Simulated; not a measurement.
# CdF2 (model structure): convergence and level of theory in optics

Aim: to see which settings the spectrum of CdF2 (model structure) depends on, and what each costs. The cell was made here by substitution or stacking, whether or not such a phase is known.

Program: an electronic-structure code. Level of theory: DFT, PBE, plane-wave PAW, default files, scalar-relativistic, independent-particle optical response without local fields. Results are calculated unless marked as measured.

## (1) Set-up

The cell holds 3 atoms: 1 Cd and 2 F. Its edges and angles: a = 2.960 Å, b = 2.960 Å, c = 28.210 Å, α = 90.0°, β = 90.0°, γ = 60.2°. All Cl replaced by F in a single layer of CdCl2. Vacuum lies along c. The height across the vacuum is the one that the program set for its solve, not the one typed.

## (2) Relaxation

The structure was built or cut out here, so it is relaxed before any spectrum is computed.

This step: DFT, PBE, plane-wave PAW, default files, scalar-relativistic, relaxation.

The input, input.yaml:

```yaml
crystal:
  lattice:
    - [2.95993756, 0.0, 0.0]
    - [1.47006705, 2.56882686, 0.0]
    - [0.0, 0.0, 18.87396684]
  atoms:
    - { symbol: Cd, position: [0.66717091, 0.66549302, 0.5] }
    - { symbol: F, position: [0.0, 0.0, 0.55841449] }
    - { symbol: F, position: [0.33434183, 0.33098603, 0.44158551] }
  periodic: [true, true, false]
kpoints:
  mp_grid: { grid: [10, 10, 1] }
scf:
  occupations: { method: fermi_dirac, width: 0.05 }
hamiltonian:
  xc: pbe
  pseudopotentials: { kind: paw }
output:
  forces: true
  stress: true
relax:
  f_tol: 0.02
  max_steps: 50
  cell: {}
```

Command:

```
> dft run input.yaml --threads 4 --pin off --max-ram 8192MiB --backend cpu --events-out ev --progress --plain --runs-dir out
```

Numbers of over 12 decimals in the logs are rounded to 6 here.

The program printed:

```text
[...]
F+E_penalty+E_count = -9871.95632272 eV   max|allowed force component| = 3.085e-3 eV/Å   (the final SCF, on the basis selected at the relaxed cell)
  cell:  # Å, volume = 308.2091 Å³
    - [3.551610, 0.00676786, 0]
    - [1.769798, 3.079584, 0]
    - [0, 0, 28.210053]
  atoms:
    - { symbol: Cd, position: [0.667171, 0.665493, 0.334526] }
    - { symbol: F, position: [0.000497703, -0.00116936, 0.369782] }
    - { symbol: F, position: [0.333844, 0.332155, 0.299269] }
[key lines of the parts left out:]
SCF converged after 6 iterations
Free energy (F): -9871.956323 eV
Fermi energy:    -6.777131 eV
P = ½ c Tr σ = 0.0327 N/m
```

It took 16 s on 4 threads of AMD EPYC 9R45, shared host; peak memory 0.78 GiB.

With the open boundary the program solves in a cell lengthened to 28.2 Å along the normal; volumes below are of that cell.

Relaxation path:

```tsv
step	energy less that of the first step (eV)	largest force component (eV/Å)	volume (Å³)
1	0.0000	3.8660	214.50
2	-1.4364	1.0395	235.83
3	-1.8124	0.2664	258.27
4	-1.8285	0.0185	282.09
5	-1.8649	0.0246	271.20
6	-1.8647	0.0034	271.82
7*	-2.0907	0.0052	271.82
8	-2.1781	0.0111	285.78
9	-2.2023	0.0119	305.79
10	-2.2049	0.0015	304.07
11*	-2.2455	0.0035	304.07
12	-2.2456	0.0055	307.19
13	-2.2452	0.0028	308.21
14*	-2.2475	0.0031	308.21
```

Relaxation steps marked * repeat the geometry before them on a plane-wave basis chosen anew for their cell, so energy and pressure can jump there.

Forces are held to the 2 operations that the run works with; a distortion that breaks them can't arise in this run.

```tsv
cell as run	before	after	change
a (Å)	2.960	3.552	+20.0 %
b (Å)	2.960	3.552	+20.0 %
γ (°)	60.22	60.01	-0.4 %
```

The atoms that moved most (Å, along periodic axes as changes of fractional coordinates times the final cell, across vacuum about the mean position):

```tsv
atom	dx	dy	dz	length
F3	0.000	0.004	0.108	0.108
F2	0.000	-0.004	-0.108	0.108
```

The relaxed structure:

```cif
data_structure
_symmetry_space_group_name_H-M 'P 1'
_symmetry_Int_Tables_number 1
_cell_length_a 3.5516
_cell_length_b 3.5519
_cell_length_c 28.2101
_cell_angle_alpha 90.000
_cell_angle_beta 90.000
_cell_angle_gamma 60.005
_cell_volume 308.21
loop_
_atom_site_label
_atom_site_type_symbol
_atom_site_fract_x
_atom_site_fract_y
_atom_site_fract_z
_atom_site_occupancy
Cd1 Cd 0.66717 0.66549 0.33453 1
F2 F 0.00050 0.99883 0.36978 1
F3 F 0.33384 0.33216 0.29927 1
```

The relaxation ends with a largest force component of 0.0031 eV/Å.

## (3) Spectrum

With the density converged, the vertical transitions are summed over the zone.

This step: DFT, PBE, plane-wave PAW, default files, scalar-relativistic, independent-particle optical response without local fields.

The input, input.yaml:

```yaml
crystal:
  lattice:
    - [3.5516104583, 0.0067678617, 0.0]
    - [1.7697977974, 3.0795842981, 0.0]
    - [0.0, 0.0, 16.99]
  atoms:
    - { symbol: Cd, position: [0.6671709133, 0.6654930167, 0.5] }
    - { symbol: F, position: [0.0004977032, -0.0011693588, 0.5585402458] }
    - { symbol: F, position: [0.3338441235, 0.3321553922, 0.4414597542] }
kpoints:
  mp_grid: { grid: [9, 9, 1] }
scf:
  occupations: { method: fixed }
hamiltonian:
  xc: pbe
  pseudopotentials: { kind: paw }
output:
  optics:
    e_range: [0, 10]
    de: 0.05
    sigma: 0.15
    nscf_kmesh: { grid: [15, 15, 1] }
    bands: { spectra_wanted_up_to: 10 }
```

The program printed:

```text
[...]
Crystal: 3 atoms, lattice volume = 185.624 Å³
Basis set: ecut = 420 eV, 3591 PW (Γ)
Bands: 21, of which v1, the nominal top of the filled ones, is band 17 counted from 1 (16 counted from 0)
[...]
k-points: 41 of 81
[...]
SCF 1 converged in 8 iterations: F = -9871.956494 eV  dr2 = 9.26e-12
[...]
SCF converged after 8 iterations
Free energy (F): -9871.956494 eV
[...]
Fermi energy:    -5.599725 eV
[...]
(head of the table of spectra)
# eps_inf(xx yy zz) = 1.458159 1.458182 1.367525
# eps_inf_bands = all
# eps_inf_summed_bands(xx yy zz) = 1.336077 1.336101 1.240458
# eps_inf_completed(xx yy zz) = 1.458159 1.458182 1.367525
# k_sum = mesh_cells
# eps2_relative_error = 0.0010
# eps_inf_relative_error = 0.0055
# f_sum_n_eff(xx yy zz) = 5.094054 5.094154 4.625849 of n_electrons = 34.000000
# f_sum_n_eff_momentum_only(xx yy zz) = 3.913378 3.913230 3.268071
# n_bands = 29
# n_bands_set_by = photon_energy
# valid_up_to_ev = 14.400504
# evaluated_top_ev = 118.050000
# all_electron_strengths = true
# band_completion = completed
# lanczos_steps = 12
# wanted_up_to_ev = 10.000000
# change_inside_cells = 0.0012 (estimated)
```

It took 19 s on 4 threads; peak memory 1.5 GiB.

Numbers from this step:

* static polarisability along x: 0.6194 Å
* onset (0.5 % absorbance, or the direct gap if higher): 4.856 eV
* strongest absorbance peak: 9.487 eV
* peak absorbance: 7.481 %
* least direct gap on the mesh: 3.872 eV
* bands summed: 29
* spectra valid up to: 14.40 eV
* program's estimate of the k-sum error in Im epsilon: 0.1 %
* electrons in the f-sum: 5.094

The absorbance of the free sheet, E ∥ x or y has structure finer than the step of the table below, so its rows give means over 0.5 eV, whole bins alone (the curve runs from 0 to 10 eV). Peaks (eV: height): 9.50: 7.47.

Table of absorbance of the free sheet, E ∥ x or y by photon energy; means over each step:

photon energy (eV), absorbance of the free sheet, E ∥ x or y (%) and a bar:
```
      3.5       0.00 
      4.0       0.06 
      4.5       0.22 #
      5.0       1.55 #######
      5.5       2.49 ############
      6.0       2.22 ##########
      6.5       2.03 ##########
      7.0       1.94 #########
      7.5       2.66 ############
      8.0       2.60 ############
      8.5       2.80 #############
      9.0       4.07 ###################
      9.5       6.40 ##############################
```

## (4) Spin-orbit coupling

Spin-orbit coupling splits p, d and f bands, most on heavy atoms, and doubles the states to solve for.

This step: DFT, PBE, plane-wave PAW, default files, with spin-orbit coupling, independent-particle optical response without local fields.

Edit input.yaml of step 3 so:

```diff
@@ -15,3 +15,6 @@
   xc: pbe
-  pseudopotentials: { kind: paw }
+  pseudopotentials: { kind: paw_fr }
+magnetization:
+  noncollinear: true
+  spin_orbit: true
 output:
```

The program printed:

```text
[...]
Crystal: 3 atoms, lattice volume = 185.624 Å³
Basis set: ecut = 420 eV, 3591 PW (Γ)
Bands: 42, of which v1, the nominal top of the filled ones, is band 34 counted from 1 (33 counted from 0)
[...]
k-points: 41 of 81
[...]
SCF 1 converged in 10 iterations: F = -9874.642776 eV  dr2 = 1.84e-12
[...]
SCF converged after 10 iterations
Magnetization: |M| = 0.0000 μB,  M = (+0.0000, +0.0000, +0.0000) μB
[...]
Free energy (F): -9874.642776 eV
[...]
Fermi energy:    -5.560092 eV
[...]
(head of the table of spectra)
# eps_inf(xx yy zz) = 1.459072 1.459093 1.368542
# eps_inf_bands = all
# eps_inf_summed_bands(xx yy zz) = 1.331908 1.331928 1.235098
# eps_inf_completed(xx yy zz) = 1.459072 1.459093 1.368542
# k_sum = mesh_cells
# eps2_relative_error = 0.0011
# eps_inf_relative_error = 0.0057
# f_sum_n_eff(xx yy zz) = 4.895707 4.895726 4.369769 of n_electrons = 34.000000
# f_sum_n_eff_momentum_only(xx yy zz) = 3.781923 3.781246 3.107435
# n_bands = 56
# n_bands_set_by = photon_energy
# valid_up_to_ev = 14.011489
# evaluated_top_ev = 115.700000
# all_electron_strengths = true
# band_completion = completed
# lanczos_steps = 12
# wanted_up_to_ev = 10.000000
# change_inside_cells = 0.0012 (estimated)
```

Elapsed: 97 s, on 4 threads; peak memory 3.9 GiB.

Read-outs, printed or worked out from the files:

- static polarisability along x: 0.6207 Å
- onset (0.5 % absorbance, or the direct gap if higher): 4.852 eV
- strongest absorbance peak: 9.462 eV
- peak absorbance: 7.494 %
- least direct gap on the mesh: 3.833 eV
- bands summed: 56
- spectra valid up to: 14.01 eV
- program's estimate of the k-sum error in Im epsilon: 0.11 %
- electrons in the f-sum: 4.896

The runs together. Absorbance of the free sheet against photon energy; read off at these points:

```tsv
photon energy (eV)	base run (%)	spin-orbit coupling (%)
3.500	0	0
3.750	0.00244	0.00306
4.000	0.0495	0.0513
4.250	0.134	0.136
4.500	0.215	0.216
4.750	0.308	0.317
5.000	1.52	1.51
5.200	2.75	2.73
5.250	2.73	2.73
5.500	2.47	2.47
5.750	2.33	2.33
6.000	2.22	2.22
6.250	2.12	2.12
6.500	2.03	2.03
6.750	1.95	1.94
7.000	1.87	1.87
7.250	2.26	2.32
7.500	2.76	2.75
7.750	2.68	2.68
8.000	2.58	2.58
8.250	2.58	2.58
8.500	2.78	2.79
8.750	3.07	3.08
9.000	3.83	3.83
9.250	5.80	6.05
9.450	7.38	7.49
9.500	7.47	7.42
9.750	4.12	4.00
10.000	2.50	2.45
```

The static polarisability hardly moves (0.6194 to 0.6207 Å), the least direct gap goes from 3.87 to 3.83 eV and the onset hardly moves (4.856 to 4.852 eV), at 5.2 times the base run's time.

## (5) Functional PBEsol

The cell stays as it is, so only the potential changes with the functional.

This step: DFT, PBEsol, plane-wave PAW, default files, scalar-relativistic, independent-particle optical response without local fields.

Edit input.yaml of step 4 so:

```diff
@@ -14,7 +14,4 @@
 hamiltonian:
-  xc: pbe
-  pseudopotentials: { kind: paw_fr }
-magnetization:
-  noncollinear: true
-  spin_orbit: true
+  xc: pbesol
+  pseudopotentials: { kind: paw }
 output:
```

The program printed:

```text
[...]
Crystal: 3 atoms, lattice volume = 185.624 Å³
Basis set: ecut = 420 eV, 3591 PW (Γ)
Bands: 21, of which v1, the nominal top of the filled ones, is band 17 counted from 1 (16 counted from 0)
[...]
k-points: 41 of 81
[...]
SCF 1 converged in 8 iterations: F = -9785.541202 eV  dr2 = 9.49e-12
[...]
SCF converged after 8 iterations
Free energy (F): -9785.541202 eV
[...]
Fermi energy:    -5.645658 eV
[...]
(head of the table of spectra)
# eps_inf(xx yy zz) = 1.469129 1.469155 1.373939
# eps_inf_bands = all
# eps_inf_summed_bands(xx yy zz) = 1.347313 1.347340 1.247016
# eps_inf_completed(xx yy zz) = 1.469129 1.469155 1.373939
# k_sum = mesh_cells
# eps2_relative_error = 0.0011
# eps_inf_relative_error = 0.0053
# f_sum_n_eff(xx yy zz) = 5.198425 5.198607 4.697257 of n_electrons = 34.000000
# f_sum_n_eff_momentum_only(xx yy zz) = 3.996571 3.996336 3.323200
# n_bands = 29
# n_bands_set_by = photon_energy
# valid_up_to_ev = 14.482329
# evaluated_top_ev = 117.850000
# all_electron_strengths = true
# band_completion = completed
# lanczos_steps = 12
# wanted_up_to_ev = 10.000000
# change_inside_cells = 0.0011 (estimated)
```

The job ended after 19 s (4 threads; peak memory 1.5 GiB; 71 s of CPU time).

Numbers from this step:

* static polarisability along x: 0.6343 Å
* onset (0.5 % absorbance, or the direct gap if higher): 4.808 eV
* strongest absorbance peak: 9.429 eV
* peak absorbance: 7.584 %
* least direct gap on the mesh: 3.798 eV
* bands summed: 29
* spectra valid up to: 14.48 eV
* electrons in the f-sum: 5.198

The runs together. Absorbance of the free sheet against photon energy; read off at these points:

```tsv
photon energy (eV)	base run (%)	functional PBEsol (%)
3.500	0	2.8e-5
3.750	0.00244	0.00840
4.000	0.0495	0.0746
4.250	0.134	0.159
4.500	0.215	0.240
4.750	0.308	0.364
5.000	1.52	2.00
5.200	2.75	2.80
5.250	2.73	2.74
5.500	2.47	2.49
5.750	2.33	2.36
6.000	2.22	2.25
6.250	2.12	2.15
6.500	2.03	2.05
6.750	1.95	1.97
7.000	1.87	1.88
7.250	2.26	2.15
7.500	2.76	2.81
7.750	2.68	2.77
8.000	2.58	2.63
8.250	2.58	2.72
8.500	2.78	2.90
8.750	3.07	3.25
9.000	3.83	4.28
9.250	5.80	6.70
9.450	7.38	7.56
9.500	7.47	7.28
9.750	4.12	3.72
10.000	2.50	2.43
```

The static polarisability goes from 0.619 to 0.634 Å, the least direct gap goes from 3.87 to 3.80 eV and the onset goes from 4.86 to 4.81 eV, at about the same cost.

## (6) The ladder

Times are for 4 threads of AMD EPYC 9R45, shared host. The series side by side:

```tsv
no.	run	static polarisability along x (Å)	least direct gap on the mesh (eV)	onset (0.5 % absorbance, or the direct gap if higher) (eV)	time	memory (GiB)
1	spectrum	0.6194	3.872	4.856	19 s	1.5
2	spin-orbit coupling	0.6207	3.833	4.852	97 s	3.9
3	functional PBEsol	0.6343	3.798	4.808	19 s	1.5
```

## (7) Outcome

```yaml
static_polarisability_along_x: 0.619 Å
onset_0p5_absorbance_or_the_direct_gap_if_higher: 4.86 eV
strongest_absorbance_peak: 9.49 eV
peak_absorbance: 7.48 %
```

**Reading.** The static polarisability moves most in “functional PBEsol” (+2 %). It changes by under 1 % in “spin-orbit coupling”. The absorbance passes 0.5 % only at 4.86 eV, 0.98 eV above the least direct gap: the lowest transitions are weak or forbidden for this polarisation, or few states take part. Across the runs of step 6 the static polarisability along x runs from 0.619 Å (spectrum) to 0.634 Å (functional PBEsol), while the wall time spans a factor of 5.2. Excitons and phonon-assisted transitions are missing, and so are local fields; PBE gaps are as a rule too small, which pulls the onset down and the polarisability up. In the base run ε includes the program's bounded estimate of what the bands above those summed add. In the base run the cell is 17.0 Å high, and the in-plane polarisability is (ε − 1) times that height over 4π; a run in another cell uses its own height. Besides steps told in other documents, this task had 1 step that ran out of time; those not told in a step above aren't shown.

[Logs are printed without paths, hosts, clocks, repeated set-up lines and the standing remarks that a program may print on its own settings, such as how far it seeks lower states.]

[Hosts, paths, dates, database ids (printed as entryN), source tags and the programs' standing remarks are cut or masked in the printed files.]
